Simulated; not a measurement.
# Reading EPR parameters

A crystal has the composition Li2MCl4, where M is a 3d element. A calculation (PBE+U, spin-orbit coupling in second variation) gives:

```
S                            : 2
g                            : 1.9828, 1.9952, 1.9957
D, with anisotropic exchange : -1.35 cm⁻¹ (-40.5 GHz)
E                            : -583 MHz
moment in its sphere         : 3.45 μB
```

Q: Name the magnetic ion and its oxidation state.

The crystal is Li2CrCl4, space group C2/m. The spin sits on Cr, with 6 Cl at 2.40 to 2.85 Å round it. With the usual charges of the other elements M must be +2. High-spin ions of that charge with S = 2 are d4 and d6, Cr and Fe; the sign of the g shift picks Cr²⁺ high-spin d⁴. Low-spin ions are left aside. The shift is negative: in a shell less than half full the orbital moment opposes the spin.

The run (SCF, magnetic anisotropy and fields at the nuclei, PBE+U, spin-polarised, Li2CrCl4, 7 atoms, k-mesh 3×3×5, cutoff 420 eV) took 62 s on 2 threads of AMD EPYC 7R13 (Zen 3), shared host.

[Logs are printed without paths, hosts, clocks, repeated set-up lines and the standing remarks that a program may print on its own settings, such as how far it seeks lower states.]

[Hosts, paths, dates, database ids (printed as entryN), source tags and the programs' standing remarks are cut or masked in the printed files.]
